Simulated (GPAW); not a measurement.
# Bilayer SnO: surface electronic structure, part 2 of 4

Wanted: the bands by layer, the work function or ionisation potential, and valence spectra of bilayer SnO. Spin–orbit coupling is left out of the bands unless a step names it.

GPAW 26.7.0; DFT, PBEsol, PAW datasets of GPAW, plane waves, scalar-relativistic.

So far: The starting structure; The crystal that the slab is cut from.

### Step 3. Relaxation

System of this step: SnO. The cell holds 8 atoms: 4 Sn and 4 O. Cell: a = 3.799 Å, b = 3.799 Å, c = 23.296 Å, α = 90.0°, β = 90.0°, γ = 82.3°. It derives from SnO. How the cell was made: sheets cut from a layered crystal; 2 sheets. Regions: L1, 1 atom (1 Sn); L2, 2 atoms (2 O); L3, 1 atom (1 Sn); rest, 4 atoms (2 Sn and 2 O). Vacuum lies along c.

Levels and vacuum steps follow bond lengths, so the atoms are relaxed first.

run.py

```python
import json
import numpy as np
from ase import Atoms
from ase.parallel import paropen
from gpaw import GPAW, PW, FermiDirac, Mixer, MixerDif, setup_paths
from ase.constraints import FixAtoms
from ase.optimize import BFGS

setup_paths.insert(0, '.')
atoms = Atoms(['Sn', 'O', 'O', 'Sn', 'Sn', 'O', 'O', 'Sn'],
              cell=[[3.798631, -0.0, 0.0], [0.507972, 3.764514, 0.0], [0.0, 0.0, 23.29552]],
              scaled_positions=[[0.0, 0.0, 0.67805], [0.07, 0.43, 0.620768], [0.43, 0.07, 0.620768], [0.441, 0.441, 0.560623], [0.0, 0.0, 0.439377], [0.93, 0.57, 0.382096], [0.57, 0.93, 0.382096], [0.559, 0.559, 0.32195]],
              pbc=(True, True, True))
params = dict(mode=PW(500),
              xc='PBEsol',
              kpts={'size': (6, 6, 1), 'gamma': True},
              occupations=FermiDirac(0.02),
              nbands=-8,
              maxiter=200,
              txt='gs.txt',
              mixer=Mixer(0.05, 8, 80))
atoms.calc = calc = GPAW(**params)
opt = BFGS(atoms, trajectory='relax.traj', logfile='relax.log')
done = opt.run(fmax=0.03, steps=45)
atoms.get_potential_energy()
ef = calc.get_fermi_level()
nk, ns = len(calc.get_ibz_k_points()), calc.get_number_of_spins()
out = dict(free=atoms.get_potential_energy(force_consistent=True), ef=ef, nel=calc.get_number_of_electrons(), cell=atoms.cell[:], frac=atoms.get_scaled_positions(wrap=False),
           eig=[[calc.get_eigenvalues(k, s) for k in range(nk)] for s in range(ns)], forces=atoms.get_forces(apply_constraint=False), done=bool(done))
out['v'] = calc.get_electrostatic_potential().mean(axis=(0, 1))
with paropen('out.json', 'w') as f:
    json.dump(out, f, default=lambda a: a.tolist())
```

Run with:

```bash
> gpaw-setup -f PBEsol Sn > setup.log
> gpaw-setup -f PBEsol O > setup.log
> OMP_NUM_THREADS=1 mpirun -n 4 gpaw python run.py > run.log
```

Numbers of over 12 decimals in the logs are rounded to 6 here.

The program printed:

```text
__  _  _
 | _ |_)|_||  |
 |__||  | ||/\| - 26.7.0

units:  Angstrom and eV
cores:  4
OpenMP: True

Versions:

Paths:

Git-hashes:

OMP_NUM_THREADS: 1

Environment variables:
  GPAW_CPUPY:          False
  GPAW_DEBUG:          False
  GPAW_MPI_BACKEND:    cgpaw
  GPAW_MPI_OPTIONS:    None
  GPAW_NO_C_EXTENSION: False
  GPAW_NO_GPU_MPI:     False
  GPAW_TRACE:          False
  GPAW_USE_GPUS:       False

Input parameters:
  mode=PW(ecut=500.0),
  kpts=MonkhorstPack(size=(6, 6, 1), gamma=True),
  maxiter=200,
  mixer=Pulay(name='pulay', nmaxold=8, beta=0.05, weight=80, sigma=0.015, g_ss=None),
  nbands=-8,
  occupations=Occupations(name='fermi-dirac', width=0.02, fixmagmom=False),
  xc=XC(name='PBEsol')

Diagonalizing LCAO Hamiltonian
Converting LCAO to pw mode

       Sn
         O
           O Sn

                O
       Sn         O

              Sn

Atoms  # Å, Bohr magnetons
|   | symbol |        x |        y |         z |    initial magnetic moments |
|---|--------|----------|----------|-----------|-----------------------------|
| 0 |     Sn | 0.000000 | 0.000000 | 15.795527 | ( 0.0000,  0.0000,  0.0000) |
| 1 |      O | 0.484332 | 1.618741 | 14.461113 | ( 0.0000,  0.0000,  0.0000) |
| 2 |      O | 1.668969 | 0.263516 | 14.461113 | ( 0.0000,  0.0000,  0.0000) |
| 3 |     Sn | 1.899212 | 1.660151 | 13.060004 | ( 0.0000,  0.0000,  0.0000) |
| 4 |     Sn | 0.000000 | 0.000000 | 10.235516 | ( 0.0000,  0.0000,  0.0000) |
| 5 |      O | 3.822271 | 2.145773 |  8.901125 | ( 0.0000,  0.0000,  0.0000) |
| 6 |      O | 2.637634 | 3.500998 |  8.901125 | ( 0.0000,  0.0000,  0.0000) |
| 7 |     Sn | 2.407391 | 2.104363 |  7.499993 | ( 0.0000,  0.0000,  0.0000) |

Unit cell  # Å
| periodic |        x |         y |         z |   lengths |    angles |
|----------|----------|-----------|-----------|-----------|-----------|
|      yes | 3.798631 | -0.000000 |  0.000000 |  3.798631 | 90.000000 |
|      yes | 0.507972 |  3.764514 |  0.000000 |  3.798631 | 90.000000 |
|      yes | 0.000000 |  0.000000 | 23.295520 | 23.295520 | 82.315101 |

Number of symmetries: 1
Symmetry operations  # r_c * U_cc + t_c -> r_c
|   | kind |            matrix            |
|---|------|------------------------------|
| 0 |  E   |  1, 0, 0,  0, 1, 0,  0, 0, 1 |

BZ-sampling:
  Number of BZ points: 36
  Number of IBZ points: 20

  Monkhorst-Pack size: [6, 6, 1]
  Monkhorst-Pack shift: [0.083333, 0.083333, 0.0]

K-points  # in reciprocal-cell coordinates
|     |                                coordinates |     weight |
|-----|--------------------------------------------|------------|
|   0 | (  0.00000000,   0.00000000,   0.00000000) | 0.02777778 |
|   1 | (  0.00000000,   0.16666667,   0.00000000) | 0.05555556 |
|   2 | (  0.00000000,   0.33333333,   0.00000000) | 0.05555556 |
|   3 | (  0.00000000,   0.50000000,   0.00000000) | 0.02777778 |
|   4 | (  0.16666667,  -0.33333333,   0.00000000) | 0.05555556 |
|   5 | (  0.16666667,  -0.16666667,   0.00000000) | 0.05555556 |
|   6 | (  0.16666667,   0.00000000,   0.00000000) | 0.05555556 |
|   7 | (  0.16666667,   0.16666667,   0.00000000) | 0.05555556 |
|   8 | (  0.16666667,   0.33333333,   0.00000000) | 0.05555556 |
|   9 | (  0.16666667,   0.50000000,   0.00000000) | 0.05555556 |
| ... |                                            |            |
|  19 | (  0.50000000,   0.50000000,   0.00000000) | 0.02777778 |

Plane wave coefficients: 8521
Cutoff: 500.0 eV

Spin-components: 1 (collinear spins)
Bands:           48
Projectors:      44
Spin-degeneracy: 2
Datatype:        complex128

  Storage: CPU
  Wave functions: 129_561_600 bytes (32_390_400 per core)
  Projectors: 75_577_600 bytes (18_894_400 per core)

Parallelization:
  kpt:    4
  domain: 1
  band:   1

Density:
  Valence electrons: 80.0
  Components: 1
  Grid points: [ 20  20 125]
  Charge: 0.0  # |e|

Potential:
  Grid points: [ 20  20 125]

species:
  Sn:
    name:    Tin
    Z:       50.0
    valence: 14
    core:    36
    charge:  0.0  # [|e|]
    compensation charges:
      type: gauss
      rc: 0.38  # [Å]
      lmax: 2
    cutoffs:
      filter: 2.23  # [Å]
      core: 2.35  # [Å]
    projectors
    | kind |    occ | energy [eV] | rcut [Å] |
    |------|--------|-------------|----------|
    |   5s |  2.000 |     -10.584 |    1.201 |
    |   5p |  2.000 |      -3.711 |    1.270 |
    |   4d | 10.000 |     -25.798 |    1.185 |
    |    s |        |      16.628 |    1.201 |
    |    p |        |      23.501 |    1.270 |
    |    d |        |       1.413 |    1.185 |

    Using partial waves for Sn as LCAO basis

  O:
    name:    Oxygen
    Z:       8.0
    valence: 6
    core:    2
    charge:  0.0  # [|e|]
    compensation charges:
      type: gauss
      rc: 0.21  # [Å]
      lmax: 2
    cutoffs:
      filter: 1.17  # [Å]
      core: 0.83  # [Å]
    projectors
    | kind |    occ | energy [eV] | rcut [Å] |
    |------|--------|-------------|----------|
    |   2s |  2.000 |     -23.808 |    0.688 |
    |   2p |  4.000 |      -8.972 |    0.598 |
    |    s |        |       3.404 |    0.688 |
    |    p |        |      18.239 |    0.598 |
    |    d |        |       0.000 |    0.619 |

    Using partial waves for O as LCAO basis

Reference energy: -679879.481128  # eV

eigensolver:
  PPCG
  Converge bands: occupied
  niter=2

density mixing:
  Pulay-Mixer
  Linear mixing parameters: 0.05
  Old densities: 8
  Fourier metric: weight=80, sigma=0.015

occupation numbers:
  Fermi-Dirac:
    width: 0.0200  # eV

poisson solver:
  ecut: 4000.0  # eV

xc functional:
  name: PBEsol with 2 nearest neighbor stencil

Initialization done in: 1.997 s

convergence criteria:
- Maximum [total energy] change in last 3 cyles: 0.0005 eV / valence electron
- Maximum integral of absolute [dens]ity change: 0.0001 electrons / valence electron
- Maximum integral of absolute [eigenst]ate change: 4e-08 eV^2 / valence electron
maximum number of iterations: 200

SCF iterations
|iter     |     time |      energy | eigst |  dens |
|---------|----------|-------------|-------|-------|
|iter:   1|       0s |  -48.771451 | +0.13 |       |
|iter:   2|       3s |  -45.746320 | -0.85 | -0.97 |
|iter:   3|       7s |  -41.327822 | -0.16 | -1.04 |
|iter:   4|      10s |  -40.894952 | -1.14 | -1.34 |
|iter:   5|      13s |  -40.802182 | -2.22 | -1.40 |
|iter:   6|      17s |  -40.629385 | -1.73 | -1.48 |
|iter:   7|      20s |  -40.652663 | -2.87 | -1.88 |
|iter:   8|      23s |  -40.611602 | -3.28 | -1.86 |
|iter:   9|      27s |  -40.567893 | -2.54 | -2.03 |
|iter:  10|      30s |  -40.563850 | -3.38 | -2.37 |
[...]
| periodic |        x |         y |         z |   lengths |    angles |
|----------|----------|-----------|-----------|-----------|-----------|
[...]
|      yes | 0.507972 |  3.764514 |  0.000000 |  3.798631 | 90.000000 |
|      yes | 0.000000 |  0.000000 | 23.295520 | 23.295520 | 82.315101 |

Initialization done in: 0.653 s

convergence criteria:
- Maximum [total energy] change in last 3 cyles: 0.0005 eV / valence electron
- Maximum integral of absolute [dens]ity change: 0.0001 electrons / valence electron
- Maximum integral of absolute [eigenst]ate change: 4e-08 eV^2 / valence electron
maximum number of iterations: 200

SCF iterations
|iter     |     time |      energy | eigst |  dens |
|---------|----------|-------------|-------|-------|
|iter:   1|     939s |  -48.090915 | -0.25 |       |
|iter:   2|     942s |  -47.891439 | -2.00 | -1.79 |
|iter:   3|     946s |  -47.567718 | -1.40 | -1.89 |
|iter:   4|     949s |  -47.566076 | -2.81 | -2.17 |
[...]
|iter:  15|     985s |  -47.533646c| -7.34 | -4.35c|
|iter:  16|     988s |  -47.533646c| -7.11 | -4.46c|
|iter:  17|     990s |  -47.533646c| -7.47c| -4.77c|

Converged in 17 steps
SCF loop duration: 53.999 s (3.176 s/step)
Energy contributions relative to reference atoms: (reference = -679879.481128)

Energy contributions:
  Kinetic:          57.012642
  Coulomb:         -53.062457
  Zero:             -0.309282
  External:          0.000000
  Xc:              -51.174548
  Entropy:          -0.000000
  Spinorbit:         0.000000
  ----------------------------
  Free energy:     -47.533646
  Extrapolated:    -47.533646

dipole moment: (0.001105, 0.000976, -0.011925)  # |e|*Ang

Fermi level: 0.443
Eigenvalues  # (at kpt = [0.000, 0.000, 0.000])
| band index |      eig [eV] | occ [0-2] |
|------------|---------------|-----------|
[...]
|        ... |               |           |
[...]
Gap: 0.657 eV
Transition (v -> c):
  (s=0, k=6, n=39, [0.17, 0.00, 0.00]) -> (s=0, k=19, n=40, [0.50, 0.50, 0.00])
Direct/indirect transitions are different
Direct gap: 1.916 eV
Transition at: (s=0, k=0, n=39, [0.00, 0.00, 0.00])

Forces  # eV/Ang
|        x |        y |        z |
|----------|----------|----------|
[...]
Force computation time: 0.565  # s

       Sn
         O
            O Sn

                O
       Sn          O

              Sn

Atoms  # Å, Bohr magnetons
|   | symbol |         x |         y |         z |    initial magnetic moments |
|---|--------|-----------|-----------|-----------|-----------------------------|
| 0 |     Sn | -0.021448 | -0.018748 | 15.340697 | ( 0.0000,  0.0000,  0.0000) |
| 1 |      O |  0.236131 |  1.867382 | 14.178418 | ( 0.0000,  0.0000,  0.0000) |
| 2 |      O |  1.882186 | -0.015706 | 14.178418 | ( 0.0000,  0.0000,  0.0000) |
| 3 |     Sn |  2.135936 |  1.867077 | 13.016628 | ( 0.0000,  0.0000,  0.0000) |
| 4 |     Sn |  0.018424 |  0.016106 | 10.578008 | ( 0.0000,  0.0000,  0.0000) |
| 5 |      O |  4.071303 |  1.896714 |  9.422335 | ( 0.0000,  0.0000,  0.0000) |
| 6 |      O |  2.424114 |  3.781099 |  9.422333 | ( 0.0000,  0.0000,  0.0000) |
| 7 |     Sn |  2.170321 |  1.897135 |  8.255254 | ( 0.0000,  0.0000,  0.0000) |

Unit cell  # Å
| periodic |        x |         y |         z |   lengths |    angles |
|----------|----------|-----------|-----------|-----------|-----------|
|      yes | 3.798631 | -0.000000 |  0.000000 |  3.798631 | 90.000000 |
|      yes | 0.507972 |  3.764514 |  0.000000 |  3.798631 | 90.000000 |
|      yes | 0.000000 |  0.000000 | 23.295520 | 23.295520 | 82.315101 |

Initialization done in: 0.665 s

convergence criteria:
- Maximum [total energy] change in last 3 cyles: 0.0005 eV / valence electron
- Maximum integral of absolute [dens]ity change: 0.0001 electrons / valence electron
- Maximum integral of absolute [eigenst]ate change: 4e-08 eV^2 / valence electron
maximum number of iterations: 200

SCF iterations
|iter     |     time |      energy | eigst |  dens |
|---------|----------|-------------|-------|-------|
|iter:   1|     994s |  -47.582830 | -0.95 |       |
|iter:   2|     998s |  -47.573573 | -2.85 | -2.32 |
[...]
|iter:   4|    1004s |  -47.550123c| -3.77 | -2.58 |
|iter:   5|    1008s |  -47.548665c| -3.46 | -2.65 |
|iter:   6|    1011s |  -47.548347c| -4.81 | -2.94 |
|iter:   7|    1014s |  -47.547814c| -4.32 | -2.95 |
|iter:   8|    1018s |  -47.547830c| -5.36 | -3.29 |
|iter:   9|    1021s |  -47.547835c| -4.68 | -3.31 |
|iter:  10|    1024s |  -47.547813c| -6.00 | -3.72 |
|iter:  11|    1028s |  -47.547804c| -5.65 | -3.77 |
|iter:  12|    1031s |  -47.547804c| -7.08 | -4.12c|
|iter:  13|    1034s |  -47.547804c| -7.56c| -4.13c|

Converged in 13 steps
SCF loop duration: 42.840 s (3.295 s/step)
Energy contributions relative to reference atoms: (reference = -679879.481128)

Energy contributions:
  Kinetic:          56.604176
  Coulomb:         -52.894866
  Zero:             -0.305990
  External:          0.000000
  Xc:              -50.951124
  Entropy:          -0.000000
  Spinorbit:         0.000000
  ----------------------------
  Free energy:     -47.547804
  Extrapolated:    -47.547804

dipole moment: (0.000457, 0.000410, -0.007196)  # |e|*Ang

Fermi level: 0.455
Eigenvalues  # (at kpt = [0.000, 0.000, 0.000])
| band index |      eig [eV] | occ [0-2] |
|------------|---------------|-----------|
[...]
|        ... |               |           |
[...]
|         40 |         2.020 |     0.000 |
|         41 |         2.091 |     0.000 |
|         42 |         2.212 |     0.000 |
|         43 |         3.332 |     0.000 |
|         44 |         4.210 |     0.000 |
|         45 |         4.328 |     0.000 |
|         46 |         4.543 |     0.000 |
|         47 |         4.639 |     0.000 |

Gap: 0.785 eV
Transition (v -> c):
  (s=0, k=6, n=39, [0.17, 0.00, 0.00]) -> (s=0, k=19, n=40, [0.50, 0.50, 0.00])
Direct/indirect transitions are different
Direct gap: 2.011 eV
Transition at: (s=0, k=0, n=39, [0.00, 0.00, 0.00])

Forces  # eV/Ang
|        x |        y |        z |
|----------|----------|----------|
|  0.01689 |  0.01477 |  0.01944 |  # Sn   0
|  0.01339 | -0.01560 | -0.02771 |  # O    1
| -0.01367 |  0.01536 | -0.02772 |  # O    2
| -0.00234 | -0.00204 | -0.01293 |  # Sn   3
| -0.00742 | -0.00649 |  0.09783 |  # Sn   4
| -0.02466 |  0.01674 | -0.14407 |  # O    5
|  0.01330 | -0.02668 | -0.14407 |  # O    6
|  0.00520 |  0.00454 |  0.04103 |  # Sn   7

Force computation time: 0.553  # s

       SnO

            O Sn

                O
       Sn
                   O
              Sn

Atoms  # Å, Bohr magnetons
|   | symbol |         x |         y |         z |    initial magnetic moments |
|---|--------|-----------|-----------|-----------|-----------------------------|
| 0 |     Sn | -0.026791 | -0.023418 | 15.396636 | ( 0.0000,  0.0000,  0.0000) |
| 1 |      O |  0.226038 |  1.859626 | 14.233296 | ( 0.0000,  0.0000,  0.0000) |
| 2 |      O |  1.873150 | -0.024670 | 14.233296 | ( 0.0000,  0.0000,  0.0000) |
| 3 |     Sn |  2.124578 |  1.857149 | 13.066930 | ( 0.0000,  0.0000,  0.0000) |
| 4 |     Sn |  0.024720 |  0.021609 | 10.478427 | ( 0.0000,  0.0000,  0.0000) |
| 5 |      O |  4.081135 |  1.904565 |  9.312074 | ( 0.0000,  0.0000,  0.0000) |
| 6 |      O |  2.433208 |  3.789793 |  9.312073 | ( 0.0000,  0.0000,  0.0000) |
| 7 |     Sn |  2.181523 |  1.906927 |  8.149532 | ( 0.0000,  0.0000,  0.0000) |

Unit cell  # Å
| periodic |        x |         y |         z |   lengths |    angles |
|----------|----------|-----------|-----------|-----------|-----------|
|      yes | 3.798631 | -0.000000 |  0.000000 |  3.798631 | 90.000000 |
|      yes | 0.507972 |  3.764514 |  0.000000 |  3.798631 | 90.000000 |
|      yes | 0.000000 |  0.000000 | 23.295520 | 23.295520 | 82.315101 |

Initialization done in: 0.663 s

convergence criteria:
- Maximum [total energy] change in last 3 cyles: 0.0005 eV / valence electron
- Maximum
```

It took 28 min on 4 MPI ranks of Arm Neoverse V1, shared host; 1.9 h of CPU time.

Step by step (22 of 44):

| step | energy less that of the first step (eV) | largest force (eV/Å) |
| --- | --- | --- |
| 1 | 0.0000 | 8.7651 |
| 3 | -6.1078 | 2.2881 |
| 5 | -6.6114 | 1.1090 |
| 7 | -6.7603 | 0.7107 |
| 9 | -6.8333 | 0.5323 |
| 11 | -6.8732 | 0.2342 |
| 13 | -6.8780 | 0.1076 |
| 15 | -6.8827 | 0.1522 |
| 17 | -6.8866 | 0.1333 |
| 19 | -6.8886 | 0.1254 |
| 21 | -6.8918 | 0.1691 |
| 24 | -6.9789 | 0.1921 |
| 26 | -6.9854 | 0.1471 |
| 28 | -6.9897 | 0.0851 |
| 30 | -6.9911 | 0.0669 |
| 32 | -6.8527 | 1.1292 |
| 34 | -6.9927 | 0.0594 |
| 36 | -6.9954 | 0.1672 |
| 38 | -6.9957 | 0.1238 |
| 40 | -6.9979 | 0.0687 |
| 42 | -6.9985 | 0.0322 |
| 44 | -6.9985 | 0.0197 |

The atoms that moved most (Å):

```
atom      dx      dy      dz  length
 Sn8  -0.238  -0.208   0.663   0.735
  O6   0.246  -0.250   0.427   0.553
  O7  -0.215   0.277   0.427   0.553
 Sn1  -0.015  -0.013  -0.487   0.487
  O3   0.216  -0.277  -0.315   0.471
  O2  -0.245   0.251  -0.315   0.471
 Sn4   0.238   0.208  -0.078   0.325
 Sn5   0.017   0.015   0.256   0.257
```

Final coordinates:

```cif
data_structure
_symmetry_space_group_name_H-M 'P 1'
_symmetry_Int_Tables_number 1
_cell_length_a 3.7986
_cell_length_b 3.7986
_cell_length_c 23.2955
_cell_angle_alpha 90.000
_cell_angle_beta 90.000
_cell_angle_gamma 82.315
_cell_volume 333.13
loop_
_atom_site_label
_atom_site_type_symbol
_atom_site_fract_x
_atom_site_fract_y
_atom_site_fract_z
_atom_site_occupancy
Sn1 Sn 0.99645 0.99645 0.65715 1
O2 O 0.99652 0.49662 0.60725 1
O3 O 0.49661 0.99652 0.60725 1
Sn4 Sn 0.49616 0.49616 0.55725 1
Sn5 Sn 0.00391 0.00392 0.45039 1
O6 O 0.00354 0.50346 0.40043 1
O7 O 0.50346 0.00354 0.40043 1
Sn8 Sn 0.50381 0.50381 0.35042 1
```

This step gave:

```yaml
free_energy: -47.56 eV
fermi_energy: 0.4342 eV
gap_on_the_k_mesh: 0.8276 eV
ionisation_potential_upper_face: 4.595 eV
upper_vacuum_level_less_the_lowest_empty_level_kohn_sham_affinity: 3.767 eV
ionisation_potential_lower_face: 4.595 eV
```

The relaxation ends 875 meV an atom lower, with a reported largest force of 0.020 eV/Å.

(Part 2 of 4 ends here.)

[Logs are printed without paths, hosts, clocks, repeated set-up lines and the standing remarks that a program may print on its own settings, such as how far it seeks lower states.]

[Hosts, paths, dates, database ids (printed as entryN), source tags and the programs' standing remarks are cut or masked in the printed files.]

[Maps of the electrostatic potential energy from the unnamed code leave out the sawtooth potential of an applied field or a dipole correction, so their vacuum need not be flat; work functions include it.]
